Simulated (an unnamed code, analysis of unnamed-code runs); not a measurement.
# Ca_B in BN (F-43m): charge-transition levels and formation energies

Charge states of Ca_B in BN (F-43m), set against the band edges. Model: a cell of 64 host atoms with 1 B taken out and 1 Ca put in.

Main program and level: unnamed code; place-levels on r2SCAN runs: charge-transition levels and formation energies with image-charge correction and potential alignment at the atomic sites.

**1. Set-up**

The cell holds 64 atoms: 31 B, 32 N and 1 Ca. Its edges and angles: a = 7.219 Å, b = 7.219 Å, c = 7.219 Å, α = 90.0°, β = 90.0°, γ = 90.0°. It derives from BN (space group F-43m). Nearest the centre at fractional (0.500, 0.500, 0.500): Ca57 at 0.00 Å, N46 at 1.56 Å, N53 at 1.56 Å, N8 at 1.56 Å, N31 at 1.56 Å, B19 at 2.55 Å, B60 at 2.55 Å, B42 at 2.55 Å.

As a file:

```xyz
64
Lattice="7.2195 0.0000 0.0000 0.0000 0.0000 -7.2195 0.0000 7.2195 0.0000" Properties=species:S:1:pos:R:3 pbc="T T T"
B     0.0000    0.0000    0.0000
B     0.0000    1.8049   -1.8049
B     1.8049    1.8049    0.0000
B     1.8049    0.0000   -1.8049
N     0.9024    2.7073   -0.9024
N     0.9024    0.9024   -2.7073
N     2.7073    0.9024   -0.9024
N     2.7073    2.7073   -2.7073
B     0.0000    3.6097    0.0000
B     0.0000    5.4146   -1.8049
B     1.8049    5.4146    0.0000
B     1.8049    3.6097   -1.8049
N     0.9024    6.3170   -0.9024
N     0.9024    4.5122   -2.7073
N     2.7073    4.5122   -0.9024
N     2.7073    6.3170   -2.7073
B     0.0000    0.0000   -3.6097
B     0.0000    1.8049   -5.4146
B     1.8049    1.8049   -3.6097
B     1.8049    0.0000   -5.4146
N     0.9024    2.7073   -4.5122
N     0.9024    0.9024   -6.3170
N     2.7073    0.9024   -4.5122
N     2.7073    2.7073   -6.3170
B     0.0000    3.6097   -3.6097
B     0.0000    5.4146   -5.4146
B     1.8049    5.4146   -3.6097
B     1.8049    3.6097   -5.4146
N     0.9024    6.3170   -4.5122
N     0.9024    4.5122   -6.3170
N     2.7073    4.5122   -4.5122
N     2.7073    6.3170   -6.3170
B     3.6097    0.0000    0.0000
B     3.6097    1.8049   -1.8049
B     5.4146    1.8049    0.0000
B     5.4146    0.0000   -1.8049
N     4.5122    2.7073   -0.9024
N     4.5122    0.9024   -2.7073
N     6.3170    0.9024   -0.9024
N     6.3170    2.7073   -2.7073
B     3.6097    3.6097    0.0000
B     3.6097    5.4146   -1.8049
B     5.4146    5.4146    0.0000
B     5.4146    3.6097   -1.8049
N     4.5122    6.3170   -0.9024
N     4.5122    4.5122   -2.7073
N     6.3170    4.5122   -0.9024
N     6.3170    6.3170   -2.7073
B     3.6097    0.0000   -3.6097
B     3.6097    1.8049   -5.4146
B     5.4146    1.8049   -3.6097
B     5.4146    0.0000   -5.4146
N     4.5122    2.7073   -4.5122
N     4.5122    0.9024   -6.3170
N     6.3170    0.9024   -4.5122
N     6.3170    2.7073   -6.3170
Ca    3.6097    3.6097   -3.6097
B     3.6097    5.4146   -5.4146
B     5.4146    5.4146   -3.6097
B     5.4146    3.6097   -5.4146
N     4.5122    6.3170   -4.5122
N     4.5122    4.5122   -6.3170
N     6.3170    4.5122   -4.5122
N     6.3170    6.3170   -6.3170
```

The host's dielectric constants go in as inputs: 4.61 for the electrons alone, 6.79 with the ions, computed on the host (DFPT, PBEsol, on the LDA cell), and a cell off the functional's own equilibrium shifts the ionic part.

The cell's shortest repeat is 7.2 Å.

**2. What was run first**

Levels follow from differences of total energies between charge states, each relaxed by itself.

Each atom starts 0.05 Å or so off its site in a random direction: a symmetric start keeps its symmetry, and would miss off-centre moves and Jahn–Teller distortions. Forces are taken at the zone centre alone. The cell holds 1 electron more than the neutral one, with a uniform background that keeps it neutral on the whole.

The sampling was tested on the host first: at the k-points planned (1x1x1 Gamma-centred) its energy lies 0.041 eV an atom from the dense-mesh value, so the final energies take a denser sampling.

One of the inputs; charge, spin and start change from state to state.

qm1.relax_smeared/input.yaml

```yaml
crystal:
  lattice:
    - [7.21946078, 0.0, 0.0]
    - [0.0, 0.0, -7.21946078]
    - [0.0, 7.21946078, 0.0]
  atoms:
    - { symbol: B, position: [0.0, 0.0, 0.0] }
    - { symbol: B, position: [0.0, 0.25, 0.25] }
    - { symbol: B, position: [0.25, 0.0, 0.25] }
    - { symbol: B, position: [0.25, 0.25, 0.0] }
    - { symbol: "N", position: [0.125, 0.125, 0.375] }
    - { symbol: "N", position: [0.125, 0.375, 0.125] }
    - { symbol: "N", position: [0.375, 0.125, 0.125] }
    - { symbol: "N", position: [0.375, 0.375, 0.375] }
    - { symbol: B, position: [0.0, 0.0, 0.5] }
    - { symbol: B, position: [0.0, 0.25, 0.75] }
    - { symbol: B, position: [0.25, 0.0, 0.75] }
    - { symbol: B, position: [0.25, 0.25, 0.5] }
    - { symbol: "N", position: [0.125, 0.125, 0.875] }
    - { symbol: "N", position: [0.125, 0.375, 0.625] }
    - { symbol: "N", position: [0.375, 0.125, 0.625] }
    - { symbol: "N", position: [0.375, 0.375, 0.875] }
    - { symbol: B, position: [0.0, 0.5, 0.0] }
    - { symbol: B, position: [0.0, 0.75, 0.25] }
    - { symbol: B, position: [0.25, 0.5, 0.25] }
    - { symbol: B, position: [0.25, 0.75, 0.0] }
    - { symbol: "N", position: [0.125, 0.625, 0.375] }
    - { symbol: "N", position: [0.125, 0.875, 0.125] }
    - { symbol: "N", position: [0.375, 0.625, 0.125] }
    - { symbol: "N", position: [0.375, 0.875, 0.375] }
    - { symbol: B, position: [0.0, 0.5, 0.5] }
    - { symbol: B, position: [0.0, 0.75, 0.75] }
    - { symbol: B, position: [0.25, 0.5, 0.75] }
    - { symbol: B, position: [0.25, 0.75, 0.5] }
    - { symbol: "N", position: [0.125, 0.625, 0.875] }
    - { symbol: "N", position: [0.125, 0.875, 0.625] }
    - { symbol: "N", position: [0.375, 0.625, 0.625] }
    - { symbol: "N", position: [0.375, 0.875, 0.875] }
    - { symbol: B, position: [0.5, 0.0, 0.0] }
    - { symbol: B, position: [0.5, 0.25, 0.25] }
    - { symbol: B, position: [0.75, 0.0, 0.25] }
    - { symbol: B, position: [0.75, 0.25, 0.0] }
    - { symbol: "N", position: [0.625, 0.125, 0.375] }
    - { symbol: "N", position: [0.625, 0.375, 0.125] }
    - { symbol: "N", position: [0.875, 0.125, 0.125] }
    - { symbol: "N", position: [0.875, 0.375, 0.375] }
    - { symbol: B, position: [0.5, 0.0, 0.5] }
    - { symbol: B, position: [0.5, 0.25, 0.75] }
    - { symbol: B, position: [0.75, 0.0, 0.75] }
    - { symbol: B, position: [0.75, 0.25, 0.5] }
    - { symbol: "N", position: [0.625, 0.125, 0.875] }
    - { symbol: "N", position: [0.625, 0.375, 0.625] }
    - { symbol: "N", position: [0.875, 0.125, 0.625] }
    - { symbol: "N", position: [0.875, 0.375, 0.875] }
    - { symbol: B, position: [0.5, 0.5, 0.0] }
    - { symbol: B, position: [0.5, 0.75, 0.25] }
    - { symbol: B, position: [0.75, 0.5, 0.25] }
    - { symbol: B, position: [0.75, 0.75, 0.0] }
    - { symbol: "N", position: [0.625, 0.625, 0.375] }
    - { symbol: "N", position: [0.625, 0.875, 0.125] }
    - { symbol: "N", position: [0.875, 0.625, 0.125] }
    - { symbol: "N", position: [0.875, 0.875, 0.375] }
    - { symbol: Ca, position: [0.5, 0.5, 0.5] }
    - { symbol: B, position: [0.5, 0.75, 0.75] }
    - { symbol: B, position: [0.75, 0.5, 0.75] }
    - { symbol: B, position: [0.75, 0.75, 0.5] }
    - { symbol: "N", position: [0.625, 0.625, 0.875] }
    - { symbol: "N", position: [0.625, 0.875, 0.625] }
    - { symbol: "N", position: [0.875, 0.625, 0.625] }
    - { symbol: "N", position: [0.875, 0.875, 0.875] }
  host:
    repeats: [2, 2, 2]
    atoms:
      - { symbol: B, position: [0.0, 0.0, 0.0] }
      - { symbol: B, position: [0.0, 0.5, 0.5] }
      # ... 6 more atoms of the perfect host
total_charge: -1
basis:
  ecutwfc: 500
  xc_grid: 2
hamiltonian:
  xc: r2scan
kpoints:
  mp_grid: { grid: [1, 1, 1] }
scf:
  occupations: { method: fermi_dirac, width: 0.01 }
  max_iter: 100
output:
  forces: true
  charged_corrections:
    epsilon: 4.61
    static_epsilon: 6.79
    defect_position: [0.5, 0.5, 0.5]
relax:
  f_tol: 0.01
  max_steps: 80
  random_displacement: { amplitude: 0.05, seed: 5458 }
checkpoint:
  write: "../qm1.relax_smeared.run"
  compress: false
  write_wavefunctions: true
  write_every: 100000
```

Started as:

```sh
$ dft run input.yaml --threads 4 --pin off --max-ram 8478MiB --backend cpu --events-out ev --progress --plain --runs-dir out
```

Defect states can disperse in a cell of this size, so the energy is taken again at a 2×2×2 shifted mesh, on the relaxed structure.

The run of this state that the levels use, under r2SCAN:

qm1.point/input.yaml

```yaml
crystal:
  checkpoint: "../qm1.relax_smeared.run"
  host: checkpoint
total_charge: -1
basis:
  ecutwfc: 500
  xc_grid: 2
hamiltonian:
  xc: r2scan
kpoints:
  mp_grid: { grid: [2, 2, 2], shift: [0.5, 0.5, 0.5] }
scf:
  occupations: { method: fermi_dirac, width: 0.01 }
  max_iter: 100
output:
  forces: true
  eigenvalues: true
  charged_corrections:
    epsilon: 4.61
    static_epsilon: 6.79
    defect_position: [0.5, 0.5, 0.5]
  eigenstates: { localisation: true }
  populations: true
  band_densities: [{ bands: [v1, v1] }, { bands: [c1, c1] }]
  write_density: true
  write_potential: true
  volumetric_format: npy
  elf: true
checkpoint:
  read: "../qm1.relax_smeared.run"
  write: "../qm1.point.run"
  compress: false
  write_wavefunctions: false
  write_every: 100000
```

Relaxations under r2SCAN at the zone centre alone; times on 4 threads of Arm Neoverse V2, shared host:

```
charge  moment (μB)  occupations    outcome  steps  largest displacement against the far atoms (Å)   time
     0            1  fermi-dirac  converged     17                                            0.51  4 min
    −1            0  fermi-dirac  converged      6                                            0.38   40 s
```

Single points under r2SCAN at a 2×2×2 shifted mesh; times on 4 threads of Arm Neoverse V2, shared host:

```
charge  moment (μB)  occupations    outcome     time
     0            1  fermi-dirac  converged  1.9 min
    −1            0  fermi-dirac  converged     32 s
```

Distances (Å) from Ca57 to the nearest atoms after relaxation with r2SCAN:

```
charge  moment (μB)      1.      2.      3.      4.      5.      6.
    −1            0  N 1.94  N 1.94  N 1.94  N 1.94  B 2.61  B 2.61
     0            1  N 1.92  N 1.96  N 1.96  N 1.96  B 2.52  B 2.52
```

**3. place-levels, r2SCAN**

A charged cell interacts with its images and the background, and its potential has another zero than the host's. place-levels removes the first by a point-charge model, screened by the static dielectric constant since the ions have relaxed around the charge, and the second by comparing potentials at atoms far from the defect.

The host is a run of the defect-free crystal in the same cutoffs, grids and k-points, so that basis and sampling errors cancel in part in the differences. The host is run in a cell of 8 atoms on a matching mesh. Its band edges are searched through the zone by a band path, so the gap is smaller than, or equal to, that on the mesh. Chemical potentials are energies per atom of B (alpha-rhombohedral (B12)) and Ca (fcc), run with the same functional and cutoff.

levels.point.yaml

```yaml
host:
  run: host.point.run
states: [q0_M1.point.run, qm1.point.run]
geometry_from:
  q0_M1.point.run: q0_M1.relax_smeared.run
  qm1.point.run: qm1.relax_smeared.run
chemical_potentials:
  B:
    energy: -156.553983
    dataset: "<sha256 of the dataset>"
  Ca:
    energy: -1821.672321
    dataset: <sha256 of the dataset>
epsilon: 4.61
static_epsilon: 6.79
vertical:
  - { from: qm1.point.run, to: qm1.point_neutral.run }
```

Started as:

```sh
$ dft place-levels levels.point.yaml -- --threads 4 --pin off --max-ram 8478MiB
```

Numbers of over 12 decimals in the logs are rounded to 6 here.

The program printed:

```text
[... repeated set-up lines and file paths are left out, and long positions are rounded to six places ...]
(0/-1) 1.173 eV above the valence edge, 3.830 eV under the conduction edge
formation energy of charge 0: +11.703 eV with the Fermi level at the valence edge
formation energy of charge -1: +12.875 eV with the Fermi level at the valence edge
vertical -1 to 0: no energy, since no alignment is typed
  the change from vertical[0].from (qm1.point.run) to vertical[0].to (qm1.point_neutral.run): by its potential at epsilon 4.61 it stands at 0.501 0.500 0.501, with an rms radius of about 2.9 Å (1.7 1.7 1.7 Å across the planes of the cell's vectors); [...]
  edges by r2scan, gap 5.003 eV; the host is sampled to repeats of 20.42 Å
  the defect's cells are sampled to repeats of 20.42 Å, like sampling
  charge 0: +0.000 eV for its dipole among its images, +0.000 omitted
  charge -1: -19049.3753 eV with its correction of -0.122 eV, at epsilon 6.79, aligned at sites: +0.5388 eV, mean over 35 atomic sites at or beyond 3.61 Å from the defect at [0.5000, 0.5000, 0.5000], with +0.000000 for the charge's moments and without [...]
  of states[0] (q0_M1.point.run): its alignment with the host at atomic sites is doubtful: the mean over the far sites moves by -0.1218 eV from their farther parts to their nearer, more than 0.05 eV. [...]
  of states[1] (qm1.point.run): it parts from the run at its places by a charge that spreads by about 1.7 Å along one vector (1.3 Å or more is wide), by its potential at epsilon 4.61, taken for that of held ions (one typed too small widens it), where the cell [...]
  of vertical[0].from (qm1.point.run): it parts from the run at its places by a charge that spreads by about 1.7 Å along one vector (1.3 Å or more is wide), by its potential at epsilon 4.61, taken for that of held ions (one typed too small widens it), where [...]
  vertical[0].to (qm1.point_neutral.run): levels filled in part (TS 0.014 eV): its energy is of no whole electron's
  of vertical[0].to (qm1.point_neutral.run): stability_check_not_made
```

It took 0.26 s on 4 threads of Arm Neoverse V2, shared host.

Levels between the charges placed, in eV above the valence top:

```
        gap (eV)  (0/−1)
r2SCAN      5.00    1.17
```

Corrections by state:

```
charge  moment (μB)  image terms and alignment (eV)  band filling (eV)  ε used  over the lowest of its charge, as the program ranks them, band filling apart (eV)
     0          1.0                           0.000                  -       -                                                                              0.000
    −1          0.0                          -0.122                  -    6.79                                                                              0.000
```

The charged structures listed were also run neutral, and place-levels reads from each pair, by the potential or the spins, how wide the charge is by which they differ; that can be the carrier of either run.

```
charge  rms radius (Å)  spread where it is widest against the cell (Å)  wide from (Å)  reading
    −1             2.9                                            1.69           1.25     wide
```

The neutral runs of these pairs need not share the spin of the lowest neutral state, and very wide values only mean spread over the cell.

From the program's caveats on the states, each cut to its opening words:

- charge 0 (1 μB): its alignment with the host at atomic sites is doubtful: the mean over the far sites moves by -0.1218 eV from their farther parts to their nearer, more than [...]
- charge 0 (1 μB): flagged: stability check not made
- charge −1: it parts from the run at its places by a charge that spreads by about 1.7 Å along one vector (1.3 Å or more is wide), by its potential at epsilon 4.61, taken [...]
- charge −1: its alignment with the host at atomic sites is doubtful: the mean over the far sites moves by -0.1554 eV from their farther parts to their nearer, more than [...]

The host's formation energy from the elements is -1.320 eV per atom; it sets how far the chemical potentials can move.

Limit set by the element alone; other compounds of these elements are not counted. Chemical potentials from the elements' reference states: B 0.00 eV, N -2.64 eV, Ca 0.00 eV. Formation energy by charge state (B-rich; gap 5.00 eV):

```
charge  at valence top (eV)  at conduction bottom (eV)  correction included (eV)
     0                11.70                      11.70                      0.00
    −1                12.88                       7.87                     -0.12
```

Fermi level (eV), lowest formation energy (eV) and a bar from the least value:
```
     0.00      11.70 ##############################
     0.45      11.70 ##############################
     0.91      11.70 ##############################
     1.36      11.51 #############################
     1.82      11.06 #########################
     2.27      10.60 #####################
     2.73      10.14 ##################
     3.19       9.69 ##############
     3.64       9.24 ###########
     4.09       8.78 #######
     4.55       8.33 ####
     5.00       7.87
```

Limit set by the element alone; other compounds of these elements are not counted. Chemical potentials from the elements' reference states: N 0.00 eV, B -2.64 eV, Ca 0.00 eV. Formation energy by charge state (N-rich; gap 5.00 eV):

```
charge  at valence top (eV)  at conduction bottom (eV)  correction included (eV)
     0                 9.06                       9.06                      0.00
    −1                10.23                       5.23                     -0.12
```

Fermi level (eV), lowest formation energy (eV) and a bar from the least value:
```
     0.00       9.06 ##############################
     0.45       9.06 ##############################
     0.91       9.06 ##############################
     1.36       8.87 #############################
     1.82       8.42 #########################
     2.27       7.96 #####################
     2.73       7.50 ##################
     3.19       7.05 ##############
     3.64       6.60 ###########
     4.09       6.14 #######
     4.55       5.69 ####
     5.00       5.23
```

**4. The same at the relaxations' own k-points**

The relaxations' own energies give the levels at their sampling, for comparison.

levels.relax_mesh.yaml

```yaml
host:
  run: host.relax.run
states: [q0_M1.relax_smeared.run, qm1.relax_smeared.run]
chemical_potentials:
  B:
    energy: -156.553983
    dataset: "<sha256 of the dataset>"
  Ca:
    energy: -1821.672321
    dataset: <sha256 of the dataset>
```

Started as:

```sh
$ dft place-levels levels.relax_mesh.yaml -- --threads 4 --pin off --max-ram 8478MiB
```

The program printed:

```text
(0/-1) 1.120 eV above the valence edge, 3.854 eV under the conduction edge
formation energy of charge 0: +11.021 eV with the Fermi level at the valence edge
formation energy of charge -1: +12.141 eV with the Fermi level at the valence edge
  edges by r2scan, gap 4.974 eV; the host is sampled to repeats of 7.22 Å
[... the lines on each state left out ...]
```

Elapsed: 0.1 s, on 4 threads.

Levels between neighbouring charges, in eV above the valence top:

```
                       gap (eV)  (0/−1)
the zone centre alone      4.97    1.12
 a 2×2×2 shifted mesh      5.00    1.17
```

Going from the zone centre alone to a 2×2×2 shifted mesh moves the levels that carry no band-filling term by up to 0.05 eV and formation energies against the elements by up to 0.73 eV.

**5. Results**

```json
{
  "gap of the host": "5.00 eV (r2SCAN)",
  "level (0/minus 1)": "1.17 eV above the valence top",
  "lowest of the charges placed, just above the valence top (0.02 eV)": "0",
  "lowest of the charges placed, just below the conduction bottom (0.02 eV)": "−1",
  "lowest formation energy at mid-gap of the charges run, B-rich": "10.37 eV",
  "lowest formation energy at mid-gap of the charges run, N-rich": "7.73 eV"
}
```

What this shows: Of the charges placed (−1 and 0), the lowest changes at 1.17 eV (0/−1) above the valence top, in a gap of 5.00 eV. Charges above 0 and below −1 were not placed, so these runs say nothing of levels that involve them. States placed: 0 at 1 μB; −1 at 0 μB. Other spin states or structures, where not listed, weren't placed. Ca is taken at its element; compounds, which aren't counted here, bound the chemical potentials and would shift these formation energies. Going from the zone centre alone to a 2×2×2 shifted mesh moves the levels that carry no band-filling term by up to 0.05 eV and formation energies against the elements by up to 0.73 eV. The program doubts the alignment of potentials for at least one state, a sign that the cell is small. Limits: the images are only 7.2 Å apart; r2SCAN makes the gap too small and tends to spread out bound carriers; where a gas molecule sets a chemical potential or the host's formation energy, its binding is uncorrected; force components of up to 0.19 eV/Å remain in a run at the final settings.

[Logs are printed without paths, hosts, clocks, repeated set-up lines and the standing remarks that a program may print on its own settings, such as how far it seeks lower states.]

[Hosts, paths, dates, database ids (printed as entryN), source tags and the programs' standing remarks are cut or masked in the printed files.]

[Where a table of states has a column of steps, it counts the stored structures, which are thinned; the runs took as many ionic steps or more.]

[A defect's name tells the site on which it was built; relaxed atoms can leave that site.]

[For some hosts the program warned that the k-mesh of the response run may be too coarse for force constants and the static dielectric constant; such warnings are not shown here.]
